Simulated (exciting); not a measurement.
# O K-edge absorption of BAsO4, all-electron BSE, part 2 of 3

Aim: the O K absorption edge of BAsO4 with the electron–hole interaction treated explicitly, and what each term of the kernel does.

exciting sodium; X-ray absorption, core-level Bethe-Salpeter equation, exchange and statically screened direct term, Tamm-Dancoff, all-electron LAPW+lo LDA.

So far. Step 3 (A richer basis for the empty states): Against the first ground state the total energy moves by -18 meV an atom and the gap by 0.01 eV.

The database entry behind the starting cell is an old determination (1934), so it need not match the best structure at ambient conditions.

**4. Screening, kernels and BSE for O atom 2**

The absorber has 1 B at 1.49 Å and 1 As at 1.66 Å (bent, 126°, site symmetry 1).

input.xml

```
<input>
  <title>BAsO4</title>
  <structure speciespath="." autormt="false" epslat="1.0e-5">
    <crystal>
      <basevect>-4.2121995310 4.2121995310 6.4212893703</basevect>
      <basevect>4.2121995310 -4.2121995310 6.4212893703</basevect>
      <basevect>4.2121995310 4.2121995310 -6.4212893703</basevect>
    </crystal>
    <species speciesfile="As.xml" rmt="1.765">
      <atom coord="0.0000000000 0.0000000000 0.0000000000"/>
    </species>
    <species speciesfile="O.xml" rmt="1.279">
      <atom coord="0.0200000000 0.6000000000 0.9000000000"/>
      <atom coord="0.8800000000 0.9800000000 0.5800000000"/>
      <atom coord="0.7000000000 0.1200000000 0.1000000000"/>
      <atom coord="0.4000000000 0.3000000000 0.4200000000"/>
    </species>
    <species speciesfile="B.xml" rmt="1.447">
      <atom coord="0.7500000000 0.2500000000 0.5000000000"/>
    </species>
  </structure>
  <groundstate do="skip" xctype="LDA_PW" ngridk="4 4 4" rgkmax="7" gmaxvr="15" nempty="8" swidth="0.001" maxscl="100" epsengy="1e-5"/>
  <xs xstype="BSE" ngridk="3 3 4" ngridq="3 3 4" vkloff="0.097 0.273 0.493" rgkmax="7" nempty="29" gqmax="3" lmaxapwwf="5" lmaxemat="2" broad="0.01654" tevout="true">
    <energywindow intv="18.118 19.735" points="439"/>
    <screening screentype="full" nempty="50"/>
    <BSE xas="true" xasspecies="2" xasatom="1" xasedge="K" bsetype="singlet" nstlxas="1 25"/>
    <qpointset>
      <qpoint>0 0 0</qpoint>
    </qpointset>
    <plan>
      <doonly task="xsgeneigvec"/>
      <doonly task="writepmatxs"/>
      <doonly task="scrgeneigvec"/>
      <doonly task="scrwritepmat"/>
      <doonly task="screen"/>
      <doonly task="scrcoulint"/>
      <doonly task="exccoulint"/>
    </plan>
  </xs>
</input>
```

input.xml for the last start (plan only)

```
  <plan>
    <doonly task="bse"/>
  </plan>
```

Started as:

```
> OMP_NUM_THREADS=1 mpirun -n 2 exciting
> OMP_NUM_THREADS=2 exciting
```

Numbers of over 12 decimals in the logs are rounded to 6 here.

The log of the run:

```text
| EXCITING SODIUM started for task xsgeneigvec ( 301)                          =
One-shot GS runs for BSE calculations
One-shot GS runs for k+qmt/2 grids
Info(xsgeneigvec): Generating eigenvectors for Q-point      1
Info(xsgeneigvec): Generation of eigenvectors finished
| EXCITING SODIUM started for task writepmatxs ( 320)                          =
Info(writepmatxs): Momentum matrix elements finished
| EXCITING SODIUM started for task scrgeneigvec ( 401)                         =
One-shot GS runs for BSE calculations
One-shot GS runs for k+qmt/2 grids
Info(xsgeneigvec): Generating eigenvectors for Q-point      1
Using screening GS parameters.
Info(xsgeneigvec): Generation of eigenvectors finished
| EXCITING SODIUM started for task scrwritepmat ( 420)                         =
Info(writepmatxs): Momentum matrix elements finished
Info(scrwritepmat): Momentum matrix elements for screening finished
| EXCITING SODIUM started for task screen ( 430)                               =
Info(screenlauncher): Calculating screening for unshifted q-grid.
Info(screenlauncher): Number of q points:      29
Info(screenlauncher): lowest (partially)  unoccupied state:     22
Info(screenlauncher): highest (partially) occupied state  :     21
Info(screenlauncher): number of occupied states considered:   21
Info(screenlauncher): number of unoccupied states considered:   51
Info(screenlauncher): Starting loop over q-points
Info(screenlauncher): Screening for unshifted q-grid finished
Info(screenlauncher): Screening finished
| EXCITING SODIUM started for task scrcoulint ( 440)                           =
Info(scrcoulintlauncher): Setting up screened Coulomb interaction matrix W.
Info(scrcoulintlauncher): Using momentum transfer vectors from list :   1 to  1
Info(scrcoulintlauncher): Calculating screened Coulomb interaction matrix W
Info(scrcoulintlauncher): Momentum transfer list index: iqmt=  1
Info(scrcoulintlauncher): Momentum transfer: vqmtl=   0.000   0.000   0.000
Info(scrcoulintlauncher): Calculating RR block of W
Info(scrcoulint): Inspecting occupations...
Info(setranges_modxs): Number of non-reduced k-points:       36
Info(setranges_modxs): Number of states considered:       51
Info(setranges_modxs): Number of (partially) occupied states:        2
Info(setranges_modxs): Highest (partially) occupied states:       21
Info(setranges_modxs): Number of (partially) unoccupied states:       30
Info(setranges_modxs): Lowest (partially) unoccupied states:       22
Info(scrcoulint): Selecting transitions...
Info(select_transitions): Inspecting transitions in the  band interval:
  lowest occupied state:   1
  highest occupied state:   2
  lowest unoccupied state:  22
  highest unoccupied state:  46
  Opening gap with a scissor of:      0.000/H      0.000/eV
Info(select_transitions): Number of participating transitions:    1800
Info(scrcoulint): Size of file SCCLI will be about     0.024810 GB
Info(scrcoulint): Using q-grid
Info(scrcoulint): Number of reduced q-points:     29
Info(scrcoulint): Number of non-reduced q-points:     36
Info(scrcoulint): Calculating W(G1,G2,qr) fourier coefficients
Info(scrcoulint): Calculating W matrix elements
Info(scrcoulintlauncher): Screened coulomb interaction finished for iqmt=   1
| EXCITING SODIUM started for task exccoulint ( 441)                           =
Info(exccoulintlauncher): Setting up exchange interaction matrix V.
Info(exccoulintlauncher): Using momentum transfer vectors from list :   1 to  1
Info(exccoulintlauncher):Calculating exchange interaction matrix V
Info(exccoulintlauncher): Momentum transfer list index: iqmt=  1
Info(exccoulintlauncher): Momentum transfer: vqmtl=   0.000   0.000   0.000
Info(exccoulintlauncher): Calculating RR block of V
Info(exccoulint): Inspecting occupations...
Info(setranges_modxs): Number of non-reduced k-points:       36
Info(setranges_modxs): Number of states considered:       51
Info(setranges_modxs): Number of (partially) occupied states:        2
Info(setranges_modxs): Highest (partially) occupied states:       21
Info(setranges_modxs): Number of (partially) unoccupied states:       30
Info(setranges_modxs): Lowest (partially) unoccupied states:       22
Info(exccoulint): Selecting transitions...
Info(select_transitions): Inspecting transitions in the  band interval:
  lowest occupied state:   1
  highest occupied state:   2
  lowest unoccupied state:  22
  highest unoccupied state:  46
  Opening gap with a scissor of:      0.000/H      0.000/eV
Info(select_transitions): Number of participating transitions:    1800
Info(exccoulint): Size of file EXCLI will be about     0.024810 GB
Info(exccoulint): Generating plane wave matrix elements for momentum transfer iqmt=   1
  Timing (in seconds)	   :     318.978
Info(exccoulint): Generating V matrix elements
Info(exccoulint): Zeroing Coulomb potential at G+qmt index:  1
Info(exccoulintlauncher): Exchange interaction finished for iqmt=   1
| EXCITING SODIUM started for task bse ( 445)                                  =
Info(bselauncher): Init time:    0.710503
Info(bselauncher): Setting up and diagonalizing BSE Hamiltonian.
Info(bselauncher): Using momentum transfer vectors from list :   1 to  1
Info(bselauncher): Distributing qmt-points over   1 processes.
Info(bselauncher): BSE type: singlet
Info(bselauncher): Momentum transfer list index: iqmt=  1
Info(bselauncher): Momentum transfer: vqmtl=   0.000   0.000   0.000
Info(bse): Inspecting occupations...
Info(setranges_modxs): Number of non-reduced k-points:       36
Info(setranges_modxs): Number of states considered:       51
Info(setranges_modxs): Number of (partially) occupied states:        2
Info(setranges_modxs): Highest (partially) occupied states:       21
Info(setranges_modxs): Number of (partially) unoccupied states:       30
Info(setranges_modxs): Lowest (partially) unoccupied states:       22
Info(select_transitions): Inspecting transitions in the  band interval:
  lowest occupied state:   1
  highest occupied state:   2
  lowest unoccupied state:  22
  highest unoccupied state:  46
  Opening gap with a scissor of:      0.000/H      0.000/eV
Info(select_transitions): Number of participating transitions:    1800
Info(bse): Selecting transitions...
Info(bse):bsegap (eV):   505.202998
Info(bse): Assembling BSE matrix
  RR/RA blocks of global BSE-Hamiltonian:
  Size of the Hamiltonian:    1800
  Number of k-points:      36
  Distributing matrix to   1 processes
  Local matrix shape   1800 x  1800
Info(bse): max local RAM needed for BSE matrices ~     0.048280 GB
Info(setup_bse_block): Setting up RR part of hamiltonian
Info(setup_bse_block): Singlet spin state
Info(bse): Diagonalizing RR Hamiltonian (TDA)
Info(bse): Invoking Lapack routine ZHEEVR
      1800 eigen solutions found in the interval:
         i1=       1 i2=    1800
Info(bse): Writing excition energies and oscillator strengths to text file.
Info(makespectrum_dist): Making spectrum using formula for coupling with time reversed AR basis.
Info(makespectrum_dist): Using formalism for vanishing momentum transfer.
Info(writederived): Writing quantities derived from the macroscopic dielectric function.
Info(bselauncher): Spectrum finished for iqmt=  1
Info(bselauncher): All done for BSE type singlet
```

It took 24 min on 2 MPI ranks of Arm Neoverse V2, shared host.

Wall time by task: xsgeneigvec 58 s, writepmatxs 7.1 s, scrgeneigvec 59 s, scrwritepmat 7.3 s, screen 11 min, scrcoulint 5 min, exccoulint 5.4 min, bse 5.9 s.

The O K spectrum of O atom 2 (energy from the Kohn–Sham onset, core level to the lowest empty state found on the meshes used, 505.00 eV; the ground-state mesh sets it, and the shifted mesh has its lowest transition 0.20 eV above it; Im ε scaled to the maximum of the singlet run; cut below the end of the band set):

| E (eV) | isotropic | ε ⊥ c | ε ∥ c |
| --- | --- | --- | --- |
| -6.5 | 0.02 | 0.02 | 0.02 |
| -6.0 | 0.03 | 0.03 | 0.03 |
| -5.5 | 0.04 | 0.04 | 0.03 |
| -5.0 | 0.05 | 0.05 | 0.05 |
| -4.5 | 0.07 | 0.07 | 0.07 |
| -4.0 | 0.12 | 0.12 | 0.11 |
| -3.5 | 0.24 | 0.24 | 0.23 |
| -3.0 | 0.64 | 0.65 | 0.61 |
| -2.5 | 0.90 | 0.91 | 0.86 |
| -2.0 | 0.36 | 0.37 | 0.35 |
| -1.5 | 0.20 | 0.20 | 0.21 |
| -1.0 | 0.21 | 0.20 | 0.22 |
| -0.5 | 0.32 | 0.31 | 0.36 |
| 0.0 | 0.45 | 0.42 | 0.52 |
| 0.5 | 0.58 | 0.51 | 0.72 |
| 1.0 | 0.69 | 0.63 | 0.81 |
| 1.5 | 0.49 | 0.52 | 0.44 |
| 2.0 | 0.61 | 0.68 | 0.47 |
| 2.5 | 0.58 | 0.66 | 0.41 |
| 3.0 | 0.53 | 0.62 | 0.33 |
| 3.5 | 0.55 | 0.66 | 0.33 |
| 4.0 | 0.57 | 0.67 | 0.35 |
| 4.5 | 0.62 | 0.64 | 0.58 |
| 5.0 | 0.71 | 0.66 | 0.82 |
| 5.5 | 0.66 | 0.63 | 0.72 |
| 6.0 | 0.54 | 0.55 | 0.52 |
| 6.5 | 0.47 | 0.50 | 0.42 |
| 7.0 | 0.40 | 0.42 | 0.36 |
| 7.5 | 0.33 | 0.34 | 0.31 |
| 8.0 | 0.28 | 0.28 | 0.27 |
| 8.5 | 0.24 | 0.23 | 0.26 |
| 9.0 | 0.21 | 0.20 | 0.23 |
| 9.5 | 0.19 | 0.17 | 0.21 |
| 10.0 | 0.17 | 0.15 | 0.21 |
| 10.5 | 0.16 | 0.13 | 0.21 |
| 11.0 | 0.17 | 0.14 | 0.24 |
| 11.5 | 0.18 | 0.15 | 0.26 |
| 12.0 | 0.19 | 0.14 | 0.28 |
| 12.5 | 0.16 | 0.12 | 0.22 |
| 13.0 | 0.14 | 0.13 | 0.16 |
| 13.5 | 0.14 | 0.13 | 0.15 |
| 14.0 | 0.14 | 0.13 | 0.15 |
| 14.5 | 0.15 | 0.16 | 0.14 |
| 15.0 | 0.14 | 0.15 | 0.11 |
| 15.5 | 0.15 | 0.16 | 0.12 |
| 16.0 | 0.14 | 0.16 | 0.11 |
| 16.5 | 0.13 | 0.14 | 0.11 |
| 17.0 | 0.13 | 0.13 | 0.12 |
| 17.5 | 0.12 | 0.13 | 0.11 |
| 18.0 | 0.14 | 0.15 | 0.12 |
| 18.5 | 0.13 | 0.14 | 0.10 |
| 19.0 | 0.12 | 0.13 | 0.10 |

Maxima (height): -2.7 eV (1.00), 0.8 eV (0.72), 2.1 eV (0.64), 3.8 eV (0.58), 5.1 eV (0.72), 11.8 eV (0.19) and 14.4 eV (0.15).

The Hamiltonian has 1800 rows. The lowest groups of eigenvalues and the brightest ones, on the scale above (the program counts from the shifted mesh's onset, 0.20 eV higher). Core spinors bring spin-forbidden partners, so dark means forbidden by spin or by symmetry, and the shifted mesh splits states that symmetry would keep together:

| energy (eV) | states within 10 meV | relative strength |
| --- | --- | --- |
| -2.735 | 1 | dark |
| -2.655 | 1 | 1.00 |
| -0.639 | 2 | 0.038 |
| -0.345 | 2 | 0.043 |
| -0.208 | 2 | 0.078 |
| -0.139 | 2 | 0.042 |
| 0.885 | 1 | 0.21 |
| 1.288 | 2 | 0.085 |
| 2.050 | 2 | 0.12 |
| 2.109 | 2 | 0.11 |
| 4.409 | 2 | 0.095 |
| 4.615 | 2 | 0.10 |

**5. Independent particles**

Edit input.xml of step 4 so:

```diff
@@ -25,3 +25,3 @@
     <screening screentype="full" nempty="50"/>
-    <BSE xas="true" xasspecies="2" xasatom="1" xasedge="K" bsetype="singlet" nstlxas="1 25"/>
+    <BSE xas="true" xasspecies="2" xasatom="1" xasedge="K" bsetype="IP" nstlxas="1 25"/>
     <qpointset>
@@ -30,9 +30,3 @@
     <plan>
-      <doonly task="xsgeneigvec"/>
-      <doonly task="writepmatxs"/>
-      <doonly task="scrgeneigvec"/>
-      <doonly task="scrwritepmat"/>
-      <doonly task="screen"/>
-      <doonly task="scrcoulint"/>
-      <doonly task="exccoulint"/>
+      <doonly task="bse"/>
     </plan>
```

Started as:

```
> OMP_NUM_THREADS=2 exciting
```

The log of the run:

```text
| EXCITING SODIUM started for task bse ( 445)                                  =
Info(bselauncher): Init time:    0.707807
Info(bselauncher): Setting up and diagonalizing BSE Hamiltonian.
Info(bselauncher): Using momentum transfer vectors from list :   1 to  1
Info(bselauncher): Distributing qmt-points over   1 processes.
Info(bselauncher): BSE type: IP
Info(bselauncher): Momentum transfer list index: iqmt=  1
Info(bselauncher): Momentum transfer: vqmtl=   0.000   0.000   0.000
Info(bse): Inspecting occupations...
Info(setranges_modxs): Number of non-reduced k-points:       36
[...]
highest unoccupied state:  46
  Opening gap with a scissor of:      0.000/H      0.000/eV
Info(select_transitions): Number of participating transitions:    1800
Info(bse): Selecting transitions...
Info(bse):bsegap (eV):   505.202998
Info(bse): IP requested, nothing much to do
Info(bse): Writing excition energies and oscillator strengths to text file.
Info(makespectrum_dist): Making spectrum using formula for coupling with time reversed AR basis.
Info(makespectrum_dist): Using formalism for vanishing momentum transfer.
Info(writederived): Writing quantities derived from the macroscopic dielectric function.
Info(bselauncher): Spectrum finished for iqmt=  1
Info(bselauncher): All done for BSE type IP
```

It took 1.5 s on 2 threads.

Maxima (height): 1.3 eV (0.51), 4.0 eV (0.54), 8.5 eV (0.67), 9.8 eV (0.77) and 13.9 eV (0.34); 3 lower ones aren't listed. The spectrum differs from the singlet run by 76 % r.m.s. Moving the earlier curve by +4.0 eV leaves 33 %. The highest maximum lies at 9.8 eV (0.77), against -2.7 eV (1.00).

**6. Exchange alone**

Edit input.xml of step 5 so:

```diff
@@ -25,3 +25,3 @@
     <screening screentype="full" nempty="50"/>
-    <BSE xas="true" xasspecies="2" xasatom="1" xasedge="K" bsetype="IP" nstlxas="1 25"/>
+    <BSE xas="true" xasspecies="2" xasatom="1" xasedge="K" bsetype="RPA" nstlxas="1 25"/>
     <qpointset>
```

Started as:

```
> OMP_NUM_THREADS=2 exciting
```

The log of the run:

```text
| EXCITING SODIUM started for task bse ( 445)                                  =
Info(bselauncher): Init time:    0.713840
Info(bselauncher): Setting up and diagonalizing BSE Hamiltonian.
Info(bselauncher): Using momentum transfer vectors from list :   1 to  1
Info(bselauncher): Distributing qmt-points over   1 processes.
Info(bselauncher): BSE type: RPA
Info(bselauncher): Momentum transfer list index: iqmt=  1
Info(bselauncher): Momentum transfer: vqmtl=   0.000   0.000   0.000
Info(bse): Inspecting occupations...
Info(setranges_modxs): Number of non-reduced k-points:       36
[...]
Info(setup_bse_block): Setting up RR part of hamiltonian
Info(setup_bse_block): Using RPA approximation
Info(bse): Diagonalizing RR Hamiltonian (TDA)
Info(bse): Invoking Lapack routine ZHEEVR
      1800 eigen solutions found in the interval:
         i1=       1 i2=    1800
Info(bse): Writing excition energies and oscillator strengths to text file.
Info(makespectrum_dist): Making spectrum using formula for coupling with time reversed AR basis.
Info(makespectrum_dist): Using formalism for vanishing momentum transfer.
Info(writederived): Writing quantities derived from the macroscopic dielectric function.
Info(bselauncher): Spectrum finished for iqmt=  1
Info(bselauncher): All done for BSE type RPA
```

Run time: 7.5 s. Hardware: 2 threads.

Maxima (height): 1.3 eV (0.49), 4.0 eV (0.53), 8.5 eV (0.65), 9.9 eV (0.77) and 14.0 eV (0.35); 3 lower ones aren't listed. The spectrum differs from the independent-particle run by 3 % r.m.s.

**7. Direct term alone**

Edit input.xml of step 6 so:

```diff
@@ -25,3 +25,3 @@
     <screening screentype="full" nempty="50"/>
-    <BSE xas="true" xasspecies="2" xasatom="1" xasedge="K" bsetype="RPA" nstlxas="1 25"/>
+    <BSE xas="true" xasspecies="2" xasatom="1" xasedge="K" bsetype="triplet" nstlxas="1 25"/>
     <qpointset>
```

Started as:

```
> OMP_NUM_THREADS=2 exciting
```

The log of the run:

```text
| EXCITING SODIUM started for task bse ( 445)                                  =
Info(bselauncher): Init time:    0.707476
Info(bselauncher): Setting up and diagonalizing BSE Hamiltonian.
Info(bselauncher): Using momentum transfer vectors from list :   1 to  1
Info(bselauncher): Distributing qmt-points over   1 processes.
Info(bselauncher): BSE type: triplet
Info(bselauncher): Momentum transfer list index: iqmt=  1
Info(bselauncher): Momentum transfer: vqmtl=   0.000   0.000   0.000
Info(bse): Inspecting occupations...
[...]
Info(setup_bse_block): Setting up RR part of hamiltonian
Info(setup_bse_block): Triplet spin state
Info(bse): Diagonalizing RR Hamiltonian (TDA)
Info(bse): Invoking Lapack routine ZHEEVR
      1800 eigen solutions found in the interval:
         i1=       1 i2=    1800
Info(bse): Writing excition energies and oscillator strengths to text file.
Info(makespectrum_dist): Making spectrum using formula for coupling with time reversed AR basis.
Info(makespectrum_dist): Using formalism for vanishing momentum transfer.
Info(writederived): Writing quantities derived from the macroscopic dielectric function.
Info(bselauncher): Spectrum finished for iqmt=  1
Info(bselauncher): All done for BSE type triplet
```

Elapsed: 7.5 s, on 2 threads.

Maxima (height): -2.8 eV (1.02), 0.8 eV (0.74), 2.1 eV (0.66), 3.7 eV (0.58) and 5.0 eV (0.71); 1 lower ones aren't listed. The spectrum differs from the singlet run by 6 % r.m.s.

**8. Broadening**

Changed against the first singlet run: half width (eV) from 0.45 to 1.35.

Edit input.xml of step 7 so:

```diff
@@ -22,6 +22,6 @@
   <groundstate do="skip" xctype="LDA_PW" ngridk="4 4 4" rgkmax="7" gmaxvr="15" nempty="8" swidth="0.001" maxscl="100" epsengy="1e-5"/>
-  <xs xstype="BSE" ngridk="3 3 4" ngridq="3 3 4" vkloff="0.097 0.273 0.493" rgkmax="7" nempty="29" gqmax="3" lmaxapwwf="5" lmaxemat="2" broad="0.01654" tevout="true">
+  <xs xstype="BSE" ngridk="3 3 4" ngridq="3 3 4" vkloff="0.097 0.273 0.493" rgkmax="7" nempty="29" gqmax="3" lmaxapwwf="5" lmaxemat="2" broad="0.04961" tevout="true">
     <energywindow intv="18.118 19.735" points="439"/>
     <screening screentype="full" nempty="50"/>
-    <BSE xas="true" xasspecies="2" xasatom="1" xasedge="K" bsetype="triplet" nstlxas="1 25"/>
+    <BSE xas="true" xasspecies="2" xasatom="1" xasedge="K" bsetype="singlet" nstlxas="1 25"/>
     <qpointset>
```

Started as:

```
> OMP_NUM_THREADS=2 exciting
```

The log of the run:

```text
| EXCITING SODIUM started for task bse ( 445)                                  =
Info(bselauncher): Init time:    0.710620
Info(bselauncher): Setting up and diagonalizing BSE Hamiltonian.
Info(bselauncher): Using momentum transfer vectors from list :   1 to  1
Info(bselauncher): Distributing qmt-points over   1 processes.
Info(bselauncher): BSE type: singlet
Info(bselauncher): Momentum transfer list index: iqmt=  1
Info(bselauncher): Momentum transfer: vqmtl=   0.000   0.000   0.000
Info(bse): Inspecting occupations...
[...]
Info(setup_bse_block): Setting up RR part of hamiltonian
Info(setup_bse_block): Singlet spin state
Info(bse): Diagonalizing RR Hamiltonian (TDA)
Info(bse): Invoking Lapack routine ZHEEVR
      1800 eigen solutions found in the interval:
         i1=       1 i2=    1800
Info(bse): Writing excition energies and oscillator strengths to text file.
Info(makespectrum_dist): Making spectrum using formula for coupling with time reversed AR basis.
Info(makespectrum_dist): Using formalism for vanishing momentum transfer.
Info(writederived): Writing quantities derived from the macroscopic dielectric function.
Info(bselauncher): Spectrum finished for iqmt=  1
Info(bselauncher): All done for BSE type singlet
```

It took 7.5 s on 2 threads.

Against the singlet run the r.m.s. difference is 27 %. The highest maximum lies at 4.9 eV (0.53), against -2.7 eV (1.00). Only the width of each line changes; the area stays. A table step wider than the lines misses their tops.

| E (eV) | first run | this run |
| --- | --- | --- |
| -11.0 | 0.01 | 0.02 |
| -10.0 | 0.01 | 0.02 |
| -9.0 | 0.01 | 0.03 |
| -8.0 | 0.01 | 0.04 |
| -7.0 | 0.02 | 0.05 |
| -6.0 | 0.03 | 0.08 |
| -5.0 | 0.05 | 0.12 |
| -4.0 | 0.12 | 0.21 |
| -3.0 | 0.64 | 0.38 |
| -2.0 | 0.36 | 0.38 |
| -1.0 | 0.21 | 0.34 |
| 0.0 | 0.45 | 0.42 |
| 1.0 | 0.69 | 0.49 |
| 2.0 | 0.61 | 0.51 |
| 3.0 | 0.53 | 0.51 |
| 4.0 | 0.57 | 0.52 |
| 5.0 | 0.71 | 0.53 |
| 6.0 | 0.54 | 0.47 |
| 7.0 | 0.40 | 0.38 |
| 8.0 | 0.28 | 0.30 |
| 9.0 | 0.21 | 0.24 |
| 10.0 | 0.17 | 0.20 |
| 11.0 | 0.17 | 0.19 |
| 12.0 | 0.19 | 0.18 |
| 13.0 | 0.14 | 0.16 |
| 14.0 | 0.14 | 0.15 |
| 15.0 | 0.14 | 0.14 |
| 16.0 | 0.14 | 0.14 |
| 17.0 | 0.13 | 0.13 |
| 18.0 | 0.14 | 0.12 |
| 19.0 | 0.12 | 0.11 |

(Continued in part 3 of 3.)

[Banner, clock and machine lines of the logs are left out without a mark of their own.]

[Logs are printed without paths, hosts, clocks, repeated set-up lines and the standing remarks that a program may print on its own settings, such as how far it seeks lower states.]

[Hosts, paths, dates, database ids (printed as entryN), source tags and the programs' standing remarks are cut or masked in the printed files.]
